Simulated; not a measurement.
# Starting-point dependence of the GW gap of Ge3N4 (Fd-3m), part 2 of 2

How much of the starting functional survives in the G0W0 gap of Ge3N4 (Fd-3m)?

G0W0 on several functionals, plane waves, PAW. Known limits of the many-body steps: not at the basis limit; no spin-orbit coupling.

So far. Step 2 (G0W0 on PBE): The gap on the mesh goes from 1.89 eV to 2.89 eV, a correction of +1.00 eV, though a band edge has moved to another state.

In doubt: masses and optical values from hybrid runs of this build are listed as unsure (step 4), which bears on the screening that GW takes from such a start.

### Step 3. G0W0 on LDA

One-shot GW remembers its start. Another functional's orbitals and levels show by how much.

This step: G0W0 on LDA, plane waves, PAW; PAW set soft_1.

The input, input.yaml:

```yaml
crystal:
  lattice:
    - [0.0, 4.15455, 4.15455]
    - [4.15455, 0.0, 4.15455]
    - [4.15455, 4.15455, 0.0]
  atoms:
    - { symbol: Ge, position: [0.625, 0.625, 0.625] }
    - { symbol: Ge, position: [0.125, 0.625, 0.625] }
    - { symbol: Ge, position: [0.625, 0.625, 0.125] }
    - { symbol: Ge, position: [0.625, 0.125, 0.625] }
    - { symbol: Ge, position: [0.0, 0.0, 0.0] }
    - { symbol: Ge, position: [0.25, 0.25, 0.25] }
    - { symbol: "N", position: [0.3832, 0.3832, 0.3832] }
    - { symbol: "N", position: [0.3996, 0.8668, 0.8668] }
    - { symbol: "N", position: [0.3832, 0.3832, 0.8504] }
    - { symbol: "N", position: [0.8668, 0.3996, 0.8668] }
    - { symbol: "N", position: [0.8504, 0.3832, 0.3832] }
    - { symbol: "N", position: [0.8668, 0.8668, 0.8668] }
    - { symbol: "N", position: [0.3832, 0.8504, 0.3832] }
    - { symbol: "N", position: [0.8668, 0.8668, 0.3996] }
kpoints:
  mp_grid: { grid: [4, 4, 4] }
hamiltonian:
  xc: lda
  pseudopotentials: { kind: paw, paw: { folder: soft_1 }, xc_functional: pbe }
scf:
  occupations: { method: fixed }
gw:
  n_empty_bands: 365
  ecut_chi: 108
  qp_bands: [v4, c4]
  qp_kpoints: band_edges
  screening: { model: contour_deformation }
```

Started as:

```bash
dft run input.yaml --threads 2 --pin off --max-ram 73728MiB --backend cuda --events-out ev --progress --plain --runs-dir out --devices 1 --max-vram 13GiB
```

Numbers of over 12 decimals in the logs are rounded to 6 here.

The program printed:

```text
GPUs: using 1 of 1 available (devices: 1).
[...]
GPU FFT provider: cuFFT
GPU libraries: cuBLAS 13.8.2, cuFFT 12.4.0, cuSOLVER 12.3.4
Crystal: 14 atoms, lattice volume = 143.417 Å³
Basis set: ecut = 420 eV, 2741 PW (Γ)
Bands: 76, of which v1, the nominal top of the filled ones, is band 62 counted from 1 (61 counted from 0)
Symmetry: 48 space group operations
[...]
k-points: 8 of 64
[...]
GPU buffer pool allocated for 64000 grid points (all kernels)
[...]
SCF iter   1: F=—  HF=-28291.489211 eV  |F-HF|=—  |Δ(HF+E_count)|=         —  Δρ=1.10e-1  dr2=1.56e1  ethr=3.10e-3  ⟨swp⟩=4.8  Hψ=2009  notcnv=0  defer=86
[...]
SCF iter   9: F=-28286.781080 eV  HF=-28286.781080 eV  |F-HF|=4.15e-10  |Δ(HF+E_count)|=   5.73e-7  Δρ=4.60e-6  dr2=1.87e-8  ethr=8.06e-11  ⟨swp⟩=2.0  Hψ=1836  notcnv=0
SCF 1 converged in 9 iterations: F = -28286.781080 eV  dr2 = 1.87e-8
[...]
NSCF: frozen V_eff on 8 k-points
[...]
G₀W₀ screening: q 1/8
[... further progress lines ...]
[...]
SCF converged after 9 iterations
Free energy (F): -28286.781080 eV
[...]
Internal energy: -28286.781080 eV  (E = F + TS)
E sigma→0 (E₀):  -28286.781080 eV
Fermi energy:    11.198780 eV
[...]
--- Band table (eV; the first three rows and the last of 8) ---
  k-point 0: bands = [... 58 lower, 10.8996, 11.1948, 11.1948, 11.1948, 13.0947, 13.1715, 13.1715, 13.1715, ... 10 higher]
  k-point 1: bands = [... 58 lower, 10.6167, 10.9355, 11.1032, 11.1032, 13.7257, 14.1405, 14.1405, 14.5226, ... 10 higher]
  k-point 2: bands = [... 58 lower, 10.5093, 10.6402, 11.1038, 11.1038, 14.6326, 14.7258, 15.7521, 15.7521, ... 10 higher]
  k-point 7: bands = [... 58 lower, 10.0312, 10.0312, 10.7844, 10.7844, 16.1405, 16.1405, 16.6673, 16.6673, ... 10 higher]
[...]
0    59     10.8996   -22.3973     3.2361   -19.0110  0.7684    10.7492    10.7495  root
     0    60     11.1948   -22.1916     3.1959   -18.8734  0.7687    11.0723    11.0725  root
     0    61     11.1948   -22.1916     3.1959   -18.8734  0.7687    11.0723    11.0725  root
     0    62     11.1948   -22.1916     3.1959   -18.8734  0.7687    11.0723    11.0725  root
     0    63     13.0947   -14.4904    -3.7607   -19.2878  0.8000    14.1392    14.1314  root
     0    64     13.1715   -11.0017    -3.7795   -15.6309  0.8145    14.0262    14.0211  root
     0    65     13.1715   -11.0017    -3.7795   -15.6309  0.8145    14.0262    14.0211  root
     0    66     13.1715   -11.0017    -3.7795   -15.6309  0.8145    14.0262    14.0211  root
[...]
7    63     16.1405   -12.8982    -4.8326   -19.0466  0.7767    17.4812    17.4563  root
     7    64     16.1405   -12.8982    -4.8326   -19.0466  0.7767    17.4812    17.4563  root
     7    65     16.6673   -13.1500    -4.8009   -19.2948  0.7852    18.0353    18.0112  root
     7    66     16.6673   -13.1500    -4.8009   -19.2948  0.7852    18.0353    18.0112  root
```

It took 30 s on 1 × NVIDIA H100 80GB HBM3 (shared by 6 runs) with 2 threads of AMD EPYC 7R13 (Zen 3), shared host; peak memory 1.5 GiB.

This step gave:

| Item | Value |
| --- | --- |
| bands summed | 427 |
| RPA ε∞ on this mesh (eigenvalues) | 7.191, 7.191, 7.191 |
| plane waves in the screening matrix | 339 |
| q-points in the mesh | 64 |
| G0W0 gap on the mesh | 2.913 eV |
| k of the valence top | 0, 0.25, -0.25 |
| k of the conduction bottom | 0, 0, 0 |
| starting gap on the mesh | 1.896 eV |
| Z at the valence top | 0.7702 |
| Z at the conduction bottom | 0.8145 |
| least direct G0W0 gap on the computed points | 2.949 eV |

Against the run with 4×4×4 mesh, 365 empty bands, screening to 108 eV, PAW set soft_1 files on PBE, the gap moves by +0.02 eV.

### Step 4. G0W0 on HSE06

This step: G0W0 on HSE06, plane waves, PAW; PAW set soft_1.

input.yaml: that of step 3 with these lines changed.

```diff
@@ -23,4 +23,4 @@
 hamiltonian:
-  xc: lda
-  pseudopotentials: { kind: paw, paw: { folder: soft_1 }, xc_functional: pbe }
+  xc: hse06
+  pseudopotentials: { kind: paw, paw: { folder: soft_1 } }
 scf:
```

The program printed:

```text
GPUs: using 1 of 1 available (devices: 1).
[...]
davidson cushion auto → on  (no smearing: the cushion is to keep the highest requested band from converging to the state above it; pin scf.eigensolver.cushion to override)
[...]
GPU FFT provider: cuFFT
GPU libraries: cuBLAS 13.8.2, cuFFT 12.4.0, cuSOLVER 12.3.4
Crystal: 14 atoms, lattice volume = 143.417 Å³
Basis set: ecut = 420 eV, 2741 PW (Γ)
[...]
0    65     14.0259   -10.3100    -3.7049   -14.3681  0.8408    14.3798    14.3792  root
     0    66     14.0259   -10.3100    -3.7049   -14.3681  0.8408    14.3798    14.3792  root
[...]
7    63     17.3450   -12.4223    -4.4898   -17.5819  0.8097    18.0184    18.0148  root
     7    64     17.3450   -12.4223    -4.4898   -17.5819  0.8097    18.0184    18.0148  root
     7    65     17.8975   -12.6852    -4.4997   -17.8557  0.8154    18.5716    18.5682  root
     7    66     17.8975   -12.6852    -4.4997   -17.8557  0.8154    18.5716    18.5682  root
[key lines of the parts left out:]
Free energy (F): -28845.358368 eV
Fermi energy:    10.731229 eV
```

Run time: 59 s. Hardware: 1 × NVIDIA H100 80GB HBM3 (shared by 6 runs) with 2 threads; peak memory 2.4 GiB; 83 s of CPU time.

Numbers from this step:

- bands summed: 427
- RPA ε∞ on this mesh (eigenvalues): 5.439, 5.439, 5.439
- plane waves in the screening matrix: 339
- G0W0 gap on the mesh: 3.407 eV
- k of the valence top: 0, 0.25, -0.25
- k of the conduction bottom: 0, 0, 0
- starting gap on the mesh: 3.204 eV
- least direct G0W0 gap on the computed points: 3.454 eV

Against the run with 4×4×4 mesh, 365 empty bands, screening to 108 eV, PAW set soft_1 files on LDA, the gap moves by +0.49 eV, while the start moved by +1.31 eV.

### Step 5. The starts together

All on the 4×4×4 mesh with 365 empty bands and screening to 108 eV. Times are wall times on 1 × NVIDIA H100 80GB HBM3 (shared by 6 runs) with 2 threads of AMD EPYC 7R13 (Zen 3), shared host, good to a factor of about two.

| start | starting gap (eV) | shift (eV) | G0W0 gap (eV) | RPA ε∞ (harmonic mean) | Z (valence, conduction) | time |
| --- | --- | --- | --- | --- | --- | --- |
| PBE | 1.89 | +1.00 | 2.89 | 7.04 | 0.77, 0.82 | 28 s |
| LDA | 1.90 | +1.02 | 2.91 | 7.19 | 0.77, 0.81 | 30 s |
| HSE06 | 3.20 | +0.20 | 3.41 | 5.44 | 0.80, 0.84 | 59 s |

The parts of the quasiparticle energy at the two band edges (eV; QP = start + Σx + Σc − Vxc):

| run | edge | start | Σx | Σc | Vxc | Z | QP |
| --- | --- | --- | --- | --- | --- | --- | --- |
| PBE | valence top | 11.53 | -22.29 | 3.14 | -18.90 | 0.77 | 11.29 |
| PBE | conduction bottom | 13.67 | -10.89 | -3.73 | -15.13 | 0.82 | 14.18 |
| LDA | valence top | 11.20 | -22.23 | 3.07 | -19.07 | 0.77 | 11.11 |
| LDA | conduction bottom | 13.17 | -11.00 | -3.78 | -15.63 | 0.81 | 14.02 |
| HSE06 | valence top | 10.73 | -22.30 | 2.95 | -19.59 | 0.80 | 10.97 |
| HSE06 | conduction bottom | 14.03 | -10.31 | -3.70 | -14.37 | 0.84 | 14.38 |

For a hybrid start, Vxc holds its share of exact exchange. Where G0W0 reorders the edges (PBE, LDA and HSE06), the two states listed lie further apart at the start than the starting gap.

### Step 6. Summary of results

```yaml
g0w0_pbe: 2.89 eV (start 1.89 eV)
g0w0_lda: 2.91 eV (start 1.90 eV)
g0w0_hse06: 3.41 eV (start 3.20 eV)
known_limits: not at the basis limit; no spin-orbit coupling
```

What this shows: The starting gaps span 1.32 eV and the G0W0 gaps 0.52 eV. Between PBE and HSE06, 0.52 eV of the 1.32 eV survives, 39 %. HSE06 screens less than PBE (ε∞ 5.44 against 7.04). Of the 0.52 eV by which its G0W0 gap is higher, the correlation part gives +0.22 eV, and exchange with the one-particle terms, which follow the orbitals, +0.30 eV. The smallest correction, +0.20 eV, is on HSE06, the start nearest to reproducing itself. Bands and cutoff are finite, so the gap is not at the basis limit. The miss can reach some tenths of an eV and take either sign; the mesh is an error of its own. The many-body steps are scalar-relativistic: spin-orbit coupling is not in them.

[Paths, hosts, dates, memory and timing lines, banners, echoed tables and standing remarks are left out of the program output.]

[Logs are printed without paths, hosts, clocks, repeated set-up lines and the standing remarks that a program may print on its own settings, such as how far it seeks lower states.]

[Runs of the session that timed out or met a known fault of the program may be left out.]

[Cells called generated may have been cut or substituted from an entry of the Crystallography Open Database or the Materials Project.]

[Hosts, paths, dates, database ids (printed as entryN), source tags and the programs' standing remarks are cut or masked in the printed files.]
